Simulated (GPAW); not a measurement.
All by GPAW, PBE, RPA, without spin-orbit coupling, without spin polarisation; meshes and broadenings differ.

Task: Order these by electronic dielectric constant ε∞ (mean of the axes), highest first.
A. WS2 (P6_3/mmc), 18.2 Å³ an atom
B. BeTe (F-43m), 21.3 Å³ an atom
C. BeS (F-43m), 14.3 Å³ an atom
D. BaS (Fm-3m), 32.6 Å³ an atom

Result: A (9.95), B (7.03), C (4.94), D (4.49).

For reference: BeS, ε∞ = 4.94 along the first axis, strongest peak along the first axis at 6.91 eV; BeTe, ε∞ = 7.03 along the first axis, strongest peak along the first axis at 5.07 eV; WS2, ε∞ = 12.36 along the first axis, strongest peak along the first axis at 3.33 eV; BaS, ε∞ = 4.49 along the first axis, strongest peak along the first axis at 6.83 eV.

Measured cost of this study's runs, whether or not they are used above (GPAW, PBE), on shared hosts:

| run | formula | atoms | k-mesh | cutoff | local-field cutoff | hardware | runs | wall time |
| --- | --- | --- | --- | --- | --- | --- | --- | --- |
| SCF | BeS | 2 | 8×8×8 | 500 eV | – | 1 thread of Intel Xeon at 2.70GHz | 6 | 5.7 to 14 s each |
| states at fixed density | BeS | 2 | 12×12×12 | 500 eV | – | 1 thread of Intel Xeon at 2.70GHz | 6 | 26 to 74 s each |
| dielectric function | BeS | 2 | 12×12×12 | 500 eV | 50 eV | 1 thread of Intel Xeon at 2.70GHz | 1 | 5.3 s |
| SCF | BeTe | 2 | 7×7×7 | 500 eV | – | 1 thread of Arm Neoverse V1 | 7 | 3.4 to 4.9 s each |
| states at fixed density | BeTe | 2 | 11×11×11 | 500 eV | – | 1 thread of Arm Neoverse V1 | 7 | 25 to 46 s each |
| dielectric function | BeTe | 2 | 11×11×11 | 500 eV | 50 eV | 1 thread of Arm Neoverse V1 | 1 | 4.8 s |
| dielectric function | WS2 | 6 | 12×12×3 | 550 eV | 50 eV | 1 thread of Arm Neoverse V1 | 1 | 82 s |
| SCF | WS2 | 6 | 9×9×2 | 550 eV | – | 1 thread of Arm Neoverse V1 | 7 | 56 to 60 s each |
| states at fixed density | WS2 | 6 | 12×12×3 | 550 eV | – | 1 thread of Arm Neoverse V1 | 7 | 8.4 to 9.5 min each |
| dielectric function | BaS | 2 | 9×9×9 | 500 eV | 50 eV | 1 thread of Arm Neoverse N1 | 1 | 16 s |
| SCF | BaS | 2 | 6×6×6 | 500 eV | – | 1 thread of Arm Neoverse N1 | 5 | 14 to 15 s each |
| states at fixed density | BaS | 2 | 9×9×9 | 500 eV | – | 1 thread of Arm Neoverse N1 | 5 | 3.6 to 3.8 min each |
| SCF | BaS | 2 | 6×6×6 | 500 eV | – | 1 thread of Arm Neoverse V1 | 1 | 6.3 s |
| states at fixed density | BaS | 2 | 9×9×9 | 500 eV | – | 1 thread of Arm Neoverse V1 | 1 | 68 s |

Each time is that of one step. Some steps read the files of earlier runs, which need not all be listed here.
